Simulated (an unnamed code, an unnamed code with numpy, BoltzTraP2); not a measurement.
# SiC (Moissanite 3C): Seebeck coefficient, 900 K against p-type doping, fitted and tested on a withheld row

System: SiC (Moissanite 3C), 1 Si and 1 C in the cell, space group F-43m. Cell as run: a = 3.082, b = 3.082, c = 3.082 Å, angles 60.0, 60.0, 60.0°, 2 atoms. From the study “Carriers in SiC (Moissanite 3C)”.

Method: DFT PBE, scalar-relativistic, plane waves, PAW (unnamed code). Settings shared by all rows: cutoff 420 eV, Gaussian occupations. Semilocal functionals usually give gaps that are too small, and light masses that are too light along with them. The cell is held at the given size, where this functional leaves a pressure of 3.3 GPa; gaps, masses and elastic constants belong to that cell. Without spin–orbit coupling the valence top is threefold; the coupling would split off one band and change the heavy-hole masses.

Boltzmann transport in rigid bands with a constant relaxation time, without phonon drag. Mean of the diagonal.

Results; the value marked ? is withheld:

```csv
p-type doping (cm⁻³),"Seebeck coefficient, 900 K (μV/K)"
1.000e17,590.4
1.000e18,758.7
3.000e18,669.2
1.000e19,566.1
3.000e19,471.7
1.000e20,?
3.000e20,276.2
1.000e21,179.9
```

Fit the rows given and predict the Seebeck coefficient, 900 K at p-type doping = 1.000e20 cm⁻³.

**Law.** For a non-degenerate semiconductor the Seebeck coefficient moves by (k/e) ln 10 = 198 μV/K for each decade of carriers, a straight line in log10 n. Only rows with |S| over 200 μV/K (a picked bound, near the onset of degeneracy) and past any maximum of |S| are used. In symbols, S = c0 + c1 log10 n, with Seebeck coefficient, 900 K in μV/K.

**Fit.** Least squares on 4 rows: the means are 19.3578 for log10 n and 495.8 for the value; the sums about the means are Sxx = 2.17065 and Sxy = -426.533. So c1 = Sxy/Sxx = -196.5 and c0 = 495.8 − c1 × 19.3578 = 4299.61.

```csv
p-type doping (cm⁻³),log10 n,computed,fit,computed − fit
3.000e18,18.477,669.2,668.88,0.32
1.000e19,19,566.1,566.11,-0.01
3.000e19,19.477,471.7,472.38,-0.68
3.000e20,20.477,276.2,275.88,0.32
```

The slope is -196 μV/K a decade, 99 % of the non-degenerate 198.

**Prediction.** At p-type doping = 1.000e20 cm⁻³, log10 n = 20, so the law predicts 369.61 μV/K. The computed value is 368.7 μV/K, 0.91 below the prediction (0.2 % of it). The row lies between fitted rows, so this is an interpolation. The miss is 2.2 times the rms residual of the fit, 0.41.

Measured cost of this study's runs, whether or not they are used above (unnamed code, PBE, SiC, 2 atoms, cutoff 420 eV), all on 4 threads of Intel Xeon 6975P-C (Granite Rapids), shared host:

| run | k-mesh | dense mesh | wall time |
| --- | --- | --- | --- |
| SCF | 8×8×8 | – | 0.19 s |
| SCF | 10×10×10 | – | 0.27 s |
| SCF, dense-mesh levels and bands, from a saved state | 10×10×10 | 24×24×24 | 1 s |
| SCF and states at listed k-points, from a saved state | 10×10×10 | – | 0.44 s |

[Launcher and loader lines and one remark on files are left out of these logs.]

[Logs are printed without paths, hosts, clocks, repeated set-up lines and the standing remarks that a program may print on its own settings, such as how far it seeks lower states.]

[Hosts, paths, dates, database ids (printed as entryN), source tags and the programs' standing remarks are cut or masked in the printed files.]
